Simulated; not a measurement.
# SrO (Fm-3m):Lu_Sr, thermodynamic levels from a 54-atom cell

Wanted: the transition levels of a substitutional impurity in SrO (Fm-3m), from a cell of 54 host atoms with 1 Sr taken out and 1 Lu put in.

Program: an electronic-structure code. Level of theory: place-levels on r2SCAN runs: charge-transition levels and formation energies with image-charge correction and potential alignment at the atomic sites; PAW set soft_1. Results are calculated unless marked as measured.

### 1. The structure

The cell holds 54 atoms: 26 Sr, 27 O and 1 Lu. Its edges and angles: a = 10.947 Å, b = 10.947 Å, c = 10.947 Å, α = 60.0°, β = 60.0°, γ = 60.0°. It derives from SrO (space group Fm-3m). Nearest the centre at fractional (0.500, 0.500, 0.500): Lu27 at 0.00 Å, O30 at 2.58 Å, O36 at 2.58 Å, O52 at 2.58 Å, O48 at 2.58 Å, O46 at 2.58 Å, O34 at 2.58 Å, Sr11 at 3.65 Å.

Coordinates:

```xyz
54
Lattice="0.0000 7.7404 7.7404 7.7404 0.0000 7.7404 7.7404 7.7404 0.0000" Properties=species:S:1:pos:R:3 pbc="T T T"
Sr    2.5801    2.5801    2.5801
O     0.0000    0.0000    0.0000
Sr    5.1603    5.1603    2.5801
O     2.5801    2.5801    0.0000
Sr    7.7404    7.7404    2.5801
O     5.1603    5.1603    0.0000
Sr    5.1603    2.5801    5.1603
O     2.5801    0.0000    2.5801
Sr    7.7404    5.1603    5.1603
O     5.1603    2.5801    2.5801
Sr   10.3205    7.7404    5.1603
O     7.7404    5.1603    2.5801
Sr    7.7404    2.5801    7.7404
O     5.1603    0.0000    5.1603
Sr   10.3205    5.1603    7.7404
O     7.7404    2.5801    5.1603
Sr   12.9007    7.7404    7.7404
O    10.3205    5.1603    5.1603
Sr    2.5801    5.1603    5.1603
O     0.0000    2.5801    2.5801
Sr    5.1603    7.7404    5.1603
O     2.5801    5.1603    2.5801
Sr    7.7404   10.3205    5.1603
O     5.1603    7.7404    2.5801
Sr    5.1603    5.1603    7.7404
O     2.5801    2.5801    5.1603
Lu    7.7404    7.7404    7.7404
O     5.1603    5.1603    5.1603
Sr   10.3205   10.3205    7.7404
O     7.7404    7.7404    5.1603
Sr    7.7404    5.1603   10.3205
O     5.1603    2.5801    7.7404
Sr   10.3205    7.7404   10.3205
O     7.7404    5.1603    7.7404
Sr   12.9007   10.3205   10.3205
O    10.3205    7.7404    7.7404
Sr    2.5801    7.7404    7.7404
O     0.0000    5.1603    5.1603
Sr    5.1603   10.3205    7.7404
O     2.5801    7.7404    5.1603
Sr    7.7404   12.9007    7.7404
O     5.1603   10.3205    5.1603
Sr    5.1603    7.7404   10.3205
O     2.5801    5.1603    7.7404
Sr    7.7404   10.3205   10.3205
O     5.1603    7.7404    7.7404
Sr   10.3205   12.9007   10.3205
O     7.7404   10.3205    7.7404
Sr    7.7404    7.7404   12.9007
O     5.1603    5.1603   10.3205
Sr   10.3205   10.3205   12.9007
O     7.7404    7.7404   10.3205
Sr   12.9007   12.9007   12.9007
O    10.3205   10.3205   10.3205
```

The host's dielectric constants go in as inputs: 3.86 for the electrons alone, 21.43 with the ions, computed on the host (DFPT, PBEsol, on the r2SCAN cell), and a cell off the functional's own equilibrium shifts the ionic part.

The cell's shortest repeat is 10.9 Å.

### 2. The runs of each charge state

Levels follow from differences of total energies between charge states, each relaxed by itself.

Each atom starts 0.05 Å or so off its site in a random direction: a symmetric start keeps its symmetry, and would miss off-centre moves and Jahn–Teller distortions. Forces are taken at one point at (¼, ¼, ¼). The cell holds 1 electron more than the neutral one, with a uniform background that keeps it neutral on the whole.

The sampling was tested on the host first: at the k-points planned (1x1x1 shifted 0.25 0.25 0.25) its energy lies 0.003 eV an atom from the dense-mesh value, under the bound of 0.02 eV set for this test; that bounds the host's error, not the defect's.

One state's input; the others differ in charge, spin, start and seed, and in occupations where the table says so.

Input file qm1.relax/input.yaml:

```yaml
crystal:
  lattice:
    - [0.0, 2.58013597, 2.58013597]
    - [2.58013597, 0.0, 2.58013597]
    - [2.58013597, 2.58013597, 0.0]
  atoms:
    - { symbol: Sr, position: [0.5, 0.5, 0.5] }
    - { symbol: O, position: [0.0, 0.0, 0.0] }
  supercell: [3, 3, 3]
  defects: [{ substitution: { at: 26, symbol: Lu } }]
total_charge: -1
basis:
  ecutwfc: 500
  xc_grid: 2
hamiltonian:
  xc: r2scan
  pseudopotentials: { kind: paw, paw: { folder: soft_1 } }
kpoints:
  mp_grid: { grid: [1, 1, 1], shift: [0.25, 0.25, 0.25] }
scf:
  occupations: { method: fixed }
  max_iter: 100
output:
  forces: true
  charged_corrections: { epsilon: 3.86, static_epsilon: 21.43 }
relax:
  f_tol: 0.02
  max_steps: 80
  random_displacement: { amplitude: 0.05, seed: 5871 }
checkpoint:
  write: "../qm1.relax.run"
  compress: false
  write_wavefunctions: true
  write_every: 100000
```

Started as:

```console
$ dft run input.yaml --threads 4 --pin off --max-ram 15073MiB --backend cpu --events-out ev --progress --plain --runs-dir out
```

The relaxed structure is kept and the sampling changed to a 2×2×2 shifted mesh.

The run of this state that the levels use, under r2SCAN:

Input file qm1.point/input.yaml:

```yaml
crystal:
  checkpoint: "../qm1.relax.run"
  host: checkpoint
total_charge: -1
basis:
  ecutwfc: 500
  xc_grid: 2
hamiltonian:
  xc: r2scan
  pseudopotentials: { kind: paw, paw: { folder: soft_1 } }
kpoints:
  mp_grid: { grid: [2, 2, 2], shift: [0.5, 0.5, 0.5] }
scf:
  occupations: { method: fermi_dirac, width: 0.01 }
  max_iter: 100
output:
  forces: true
  eigenvalues: true
  charged_corrections:
    epsilon: 3.86
    static_epsilon: 21.43
    defect_position: [0.5, 0.5, 0.5]
  eigenstates: { localisation: true }
  populations: true
  band_densities: [{ bands: [v1, v1] }, { bands: [c1, c1] }]
  write_density: true
  write_potential: true
  volumetric_format: npy
  elf: true
checkpoint:
  read: "../qm1.relax.run"
  write: "../qm1.point.run"
  compress: false
  write_wavefunctions: false
  write_every: 100000
```

Relaxations under r2SCAN at one point at (¼, ¼, ¼); times on 4 threads of Arm Neoverse V2, shared host:

```csv
charge,moment (μB),occupations,outcome,steps,largest displacement against the far atoms (Å),time
−1,0,fixed,converged,14,0.25,4.1 min
0,1,fixed,converged,5,0.25,4.6 min
+1,0,fixed,converged,5,0.25,1.9 min
−1,2,fixed,converged,6,0.25,4.9 min
```

Single points under r2SCAN at a 2×2×2 shifted mesh; times on 4 threads of Arm Neoverse V2, shared host:

```csv
charge,moment (μB),occupations,outcome,time
−1,0,fermi-dirac,converged,2.6 min
0,1,fermi-dirac,converged,4.9 min
+1,0,fermi-dirac,converged,1.9 min
−1,2,fermi-dirac,converged,5.1 min
```

Distances (Å) from Lu27 to the nearest atoms after relaxation with r2SCAN:

```csv
charge,moment (μB),1.,2.,3.,4.,5.,6.
−1,0,O 2.33,O 2.33,O 2.33,O 2.33,O 2.33,O 2.33
−1,2,O 2.33,O 2.33,O 2.33,O 2.33,O 2.33,O 2.33
0,1,O 2.33,O 2.33,O 2.33,O 2.33,O 2.33,O 2.33
+1,0,O 2.33,O 2.33,O 2.33,O 2.33,O 2.33,O 2.33
```

### 3. Levels against the band edges, r2SCAN

A charged cell interacts with its images and the background, and its potential has another zero than the host's. place-levels removes the first by a point-charge model, screened by the static dielectric constant since the ions have relaxed around the charge, and the second by comparing potentials at atoms far from the defect.

The host is a run of the defect-free crystal in the same cutoffs, grids and k-points, so that basis and sampling errors cancel in part in the differences. Its band edges come from a run of the primitive cell that searches the zone for them. Chemical potentials are energies per atom of Sr (fcc) and Lu (hcp), run with the same functional and cutoff.

Input file levels.point.yaml:

```yaml
host:
  run: host.point.run
  levels_from: { run: edges.point.run }
states: [qm1.point.run, q0_M1.point.run, qp1.point.run, qm1_M2.point.run]
geometry_from:
  qm1.point.run: qm1.relax.run
  q0_M1.point.run: q0_M1.relax.run
  qp1.point.run: qp1.relax.run
  qm1_M2.point.run: qm1_M2.relax.run
chemical_potentials:
  Sr:
    energy: -3555.131429
    dataset: "<sha256 of the dataset>"
  Lu:
    energy: -14744.268682
    dataset: "<sha256 of the dataset>"
epsilon: 3.86
static_epsilon: 21.43
vertical:
  - { from: qm1.point.run, to: qm1.point_neutral.run }
  - { from: qp1.point.run, to: qp1.point_neutral.run }
  - { from: qm1_M2.point.run, to: qm1_M2.point_neutral.run }
```

Started as:

```console
$ dft place-levels levels.point.yaml -- --threads 4 --pin off --max-ram 15073MiB
```

Numbers of over 12 decimals in the logs are rounded to 6 here.

The log of the run:

```text
[... repeated set-up lines and file paths are left out, and long positions are rounded to six places ...]
(+1/0) 3.837 eV above the valence edge (+3.949 eV without the band-filling correction), in the conduction band
(0/-1) 3.859 eV above the valence edge (+4.124 eV without the band-filling correction), in the conduction band
formation energy of charge +1: -3.780 eV with the Fermi level at the valence edge
formation energy of charge 0: +0.056 eV with the Fermi level at the valence edge
formation energy of charge -1: +3.915 eV with the Fermi level at the valence edge
vertical -1 to 0: no energy, since no alignment is typed
  the change from vertical[0].from (qm1.point.run) to vertical[0].to (qm1.point_neutral.run): by its potential at epsilon 3.86 it stands at 0.002 0.001 0.998, with an rms radius of about 6.5 Å (3.8 3.8 3.8 Å across the planes of the cell's vectors); [...]
vertical +1 to 0: no energy, since no alignment is typed
  the change from vertical[1].from (qp1.point.run) to vertical[1].to (qp1.point_neutral.run): by its potential at epsilon 3.86 it stands at 0.000 1.000 0.000, with an rms radius of about 6.4 Å (3.7 3.7 3.7 Å across the planes of the cell's vectors); [...]
vertical -1 to 0: no energy, since no alignment is typed
  the change from vertical[2].from (qm1_M2.point.run) to vertical[2].to (qm1_M2.point_neutral.run): by its potential at epsilon 3.86 it stands at 0.000 0.002 0.998, with an rms radius of about 5.8 Å (3.4 3.4 3.4 Å across the planes of the cell's vectors); [...]
  edges by r2scan of host.levels_from (edges.point.run), its mesh sampled to repeats of 32.84 Å (the valence edge +0.086 eV and the conduction edge -0.223 eV from those of the host's own run), gap 3.799 eV; the host is sampled to repeats of 21.89 Å
  the defect's cells are sampled to repeats of 21.89 Å, like sampling
  charge +1: -122631.3804 eV with its correction of +0.216 eV, at epsilon 21.43, aligned at sites: +0.1162 eV, mean over 21 atomic sites at or beyond 5.47 Å from the defect at [0.5000, 0.5000, 0.5000], with +0.000000 for the charge's moments and without [...]
  charge 0: +0.000 eV for its dipole among its images, +0.000 omitted
  states[1] (q0_M1.point.run): levels filled in part (TS 0.002 eV): its energy is of no whole electron's
  charge -1: -122608.2758 eV with its correction of -0.049 eV, at epsilon 21.43, aligned at sites: +0.1481 eV, mean over 21 atomic sites at or beyond 5.47 Å from the defect at [0.5000, 0.5000, 0.5000], with +0.000000 for the charge's moments and without [...]
  states[0] (qm1.point.run): levels filled in part (TS 0.002 eV): its energy is of no whole electron's
  charge -1: states[3] (qm1_M2.point.run) stands 0.319 eV higher, with a moment of 2.00 μB against 0.00
  states[3] (qm1_M2.point.run): levels filled in part (TS 0.005 eV): its energy is of no whole electron's
  of states[2] (qp1.point.run): how wide its charge is, is not read beside other atoms or cores, and a band state would take no correction. [...]
  of states[1] (q0_M1.point.run): a band-filling correction moves a carrier to the host's band edge, which changes its energy by -0.113 eV; [...]
  of states[0] (qm1.point.run): it parts from the run at its places by a charge that spreads by about 3.8 Å along one vector (1.5 Å or more is wide), by its potential at epsilon 3.86, taken for that of held ions (one typed too small widens it), where the cell [...]
  of states[3] (qm1_M2.point.run): it parts from the run at its places by a charge that spreads by about 3.4 Å along one vector (1.5 Å or more is wide), by its potential at epsilon 3.86, taken for that of held ions (one typed too small widens it), where the [...]
  vertical[0].from (qm1.point.run): levels filled in part (TS 0.002 eV): its energy is of no whole electron's
  of vertical[0].from (qm1.point.run): it parts from the run at its places by a charge that spreads by about 3.8 Å along one vector (1.5 Å or more is wide), by its potential at epsilon 3.86, taken for that of held ions (one typed too small widens it), where [...]
  of vertical[0].to (qm1.point_neutral.run): its moments are held at its close (magnetization.spin_locking), by a field of 0.086 eV a Bohr magneton, and its energy and levels are of the state that this holds: a run that lets them go can end lower; [...]
  of vertical[1].from (qp1.point.run): it parts from the run at its places by a charge that spreads by about 3.7 Å along one vector (1.5 Å or more is wide), by its potential at epsilon 3.86, taken for that of held ions (one typed too small widens it), where [...]
  vertical[1].to (qp1.point_neutral.run): levels filled in part (TS 0.004 eV): its energy is of no whole electron's
  of vertical[1].to (qp1.point_neutral.run): its moments are held at its close (magnetization.spin_locking), by a field of 0.091 eV a Bohr magneton, and its energy and levels are of the state that this holds: a run that lets them go can end lower; [...]
  vertical[2].from (qm1_M2.point.run): levels filled in part (TS 0.005 eV): its energy is of no whole electron's
  of vertical[2].from (qm1_M2.point.run): its moments are held at its close (magnetization.spin_locking), by a field of 0.269 eV a Bohr magneton, and its energy and levels are of the state that this holds: a run that lets them go can end lower; [...]
  vertical[2].to (qm1_M2.point_neutral.run): levels filled in part (TS 0.003 eV): its energy is of no whole electron's
  of vertical[2].to (qm1_M2.point_neutral.run): its moments are held at its close (magnetization.spin_locking), by a field of 0.086 eV a Bohr magneton, and its energy and levels are of the state that this holds: a run that lets them go can end lower; [...]
```

It took 0.43 s on 4 threads of Arm Neoverse V2, shared host.

Levels between the charges placed, in eV above the valence top:

```csv
,gap (eV),(+1/0),(0/−1)
r2SCAN,3.80,3.84,3.86
```

Corrections by state:

```csv
charge,moment (μB),image terms and alignment (eV),band filling (eV),ε used,"over the lowest of its charge, as the program ranks them, band filling apart (eV)"
+1,0.0,0.216,-,21.43,0.000
0,1.0,0.000,-0.113,-,0.000
−1,0.0,-0.049,-0.378,21.43,0.000
−1,2.0,-0.050,-,21.43,0.319
```

The charged structures listed were also run neutral, and place-levels reads from each pair, by the potential or the spins, how wide the charge is by which they differ; that can be the carrier of either run.

```csv
charge,rms radius (Å),spread where it is widest against the cell (Å),wide from (Å),reading
+1,6.4,3.70,1.55,wide
−1,6.5,3.78,1.55,wide
```

The neutral runs of these pairs need not share the spin of the lowest neutral state, and very wide values only mean spread over the cell.

From the program's caveats on the states, each cut to its opening words:

- charge +1: how wide its charge is, is not read beside other atoms or cores, and a band state would take no correction
- charge +1, 0 (1 μB), −1, −1 (2 μB): its alignment with the host at atomic sites is doubtful: the cell is too small to show whether the defect's potential has decayed: take a larger one
- charge 0 (1 μB): a band-filling correction moves a carrier to the host's band edge, which changes its energy by -0.113 eV
- charge 0 (1 μB): its moments are held at its close (magnetization.spin_locking), by a field of 0.089 eV a Bohr magneton, and its energy and levels are of the state that this [...]
- charge 0 (1 μB), −1 (2 μB): flagged: stability check not made
- charge −1: it parts from the run at its places by a charge that spreads by about 3.8 Å along one vector (1.5 Å or more is wide), by its potential at epsilon 3.86, taken [...]
- charge −1: a band-filling correction moves a carrier to the host's band edge, which changes its energy by -0.378 eV
- charge −1: the host's ions (past the first shell or, of a walk that freed a part, those that it held) aren't shown at rest: they stand up to 0.022 Å off their sites, 0.21 [...]
- charge −1 (2 μB): it parts from the run at its places by a charge that spreads by about 3.4 Å along one vector (1.5 Å or more is wide), by its potential at epsilon 3.86, taken [...]
- charge −1 (2 μB): its moments are held at its close (magnetization.spin_locking), by a field of 0.269 eV a Bohr magneton, and its energy and levels are of the state that this [...]

The host's formation energy from the elements is -2.976 eV per atom; it sets how far the chemical potentials can move.

Formation energies (eV), O-rich (Δμ(O) = 0.00 eV, Δμ(Sr) = -5.95 eV, Δμ(Lu) = 0.00 eV):

```csv
charge,Fermi level at the valence top,at the conduction bottom
+1,-9.73,-5.93
0,-5.89,-5.89
−1,-2.04,-5.84
```

Formation energies (eV), Sr-rich (Δμ(Sr) = 0.00 eV, Δμ(O) = -5.95 eV, Δμ(Lu) = 0.00 eV):

```csv
charge,Fermi level at the valence top,at the conduction bottom
+1,-3.78,0.02
0,0.06,0.06
−1,3.91,0.12
```

### 4. The same at the relaxations' own k-points

The relaxations' own energies give the levels at their sampling, for comparison.

Input file levels.relax_mesh.yaml:

```yaml
host:
  run: host.relax.run
  levels_from: { run: edges.relax.run }
states: [qm1.relax.run, q0_M1.relax.run, qp1.relax.run, qm1_M2.relax.run]
chemical_potentials:
  Sr:
    energy: -3555.131429
    dataset: "<sha256 of the dataset>"
  Lu:
    energy: -14744.268682
    dataset: "<sha256 of the dataset>"
```

Started as:

```console
$ dft place-levels levels.relax_mesh.yaml -- --threads 4 --pin off --max-ram 15073MiB
```

The log of the run:

```text
[...]
formation energy of charge +1: -3.782 eV with the Fermi level at the valence edge
formation energy of charge 0: +0.065 eV with the Fermi level at the valence edge
formation energy of charge -1: +3.943 eV with the Fermi level at the valence edge
  edges by r2scan of host.levels_from (edges.relax.run), its mesh sampled to repeats of 32.84 Å (the valence edge +0.075 eV and the conduction edge -0.477 eV from those of the host's own run), gap 3.799 eV; the host is sampled to repeats of 10.95 Å
[... the lines on each state left out ...]
```

Wall time 0.14 s (4 threads).

Levels between neighbouring charges, in eV above the valence top:

```csv
,gap (eV),(+1/0),(0/−1)
"one point at (¼, ¼, ¼)",3.80,3.85,3.88
a 2×2×2 shifted mesh,3.80,3.84,3.86
```

Going from one point at (¼, ¼, ¼) to a 2×2×2 shifted mesh moves formation energies against the elements by up to 0.03 eV; band-filling terms, which differ between samplings, are in these energies.

### 5. Summary of results

* gap of the host: 3.80 eV (r2SCAN)
* level (plus 1/0): 3.84 eV above the valence top, past the conduction bottom (3.95 eV above the valence top without the band-filling term)
* level (0/minus 1): 3.86 eV above the valence top, past the conduction bottom (4.12 eV above the valence top without the band-filling term)
* lowest of the charges placed, just above the valence top (0.02 eV): +1
* lowest of the charges placed, just below the conduction bottom (0.02 eV): +1
* lowest formation energy at mid-gap of the charges run, O-rich: -7.83 eV
* lowest formation energy at mid-gap of the charges run, Sr-rich: -1.88 eV

**Reading.** Of the charges placed (−1, 0 and +1), +1 is the lowest from 0.02 eV above the valence top to 0.02 eV below the conduction bottom, a gap of 3.80 eV. Charges above +1 were not placed, so these runs say nothing of levels that involve them. States placed: +1 at 0 μB; 0 at 1 μB; −1 at 0 μB and 2 μB. Other spin states or structures, where not listed, weren't placed. The program finds carriers beyond a band edge of the host and adds a band-filling term at charge −1 (-0.38 eV) and 0 (-0.11 eV); steps to such a charge show no bound level, and a defect level inside a band would be read the same way. Lu is taken at its element; compounds, which aren't counted here, bound the chemical potentials and would shift these formation energies. The lowest formation energy (O-rich) is negative across the gap, so the defect would form by itself: these chemical potentials lie beyond what competing compounds allow, or the host is unstable against it. Going from one point at (¼, ¼, ¼) to a 2×2×2 shifted mesh moves formation energies against the elements by up to 0.03 eV; band-filling terms, which differ between samplings, are in these energies. The program doubts the alignment of potentials for at least one state, a sign that the cell is small. Limits: r2SCAN makes the gap too small and tends to spread out bound carriers; where a gas molecule sets a chemical potential or the host's formation energy, its binding is uncorrected; spin–orbit coupling, which can matter with heavy atoms, is left out; force components of up to 0.11 eV/Å remain in a run at the final settings.

[Logs are printed without paths, hosts, clocks, repeated set-up lines and the standing remarks that a program may print on its own settings, such as how far it seeks lower states.]

[Hosts, paths, dates, database ids (printed as entryN), source tags and the programs' standing remarks are cut or masked in the printed files.]

[Where a table of states has a column of steps, it counts the stored structures, which are thinned; the runs took as many ionic steps or more.]

[A defect's name tells the site on which it was built; relaxed atoms can leave that site.]

[For some hosts the program warned that the k-mesh of the response run may be too coarse for force constants and the static dielectric constant; such warnings are not shown here.]
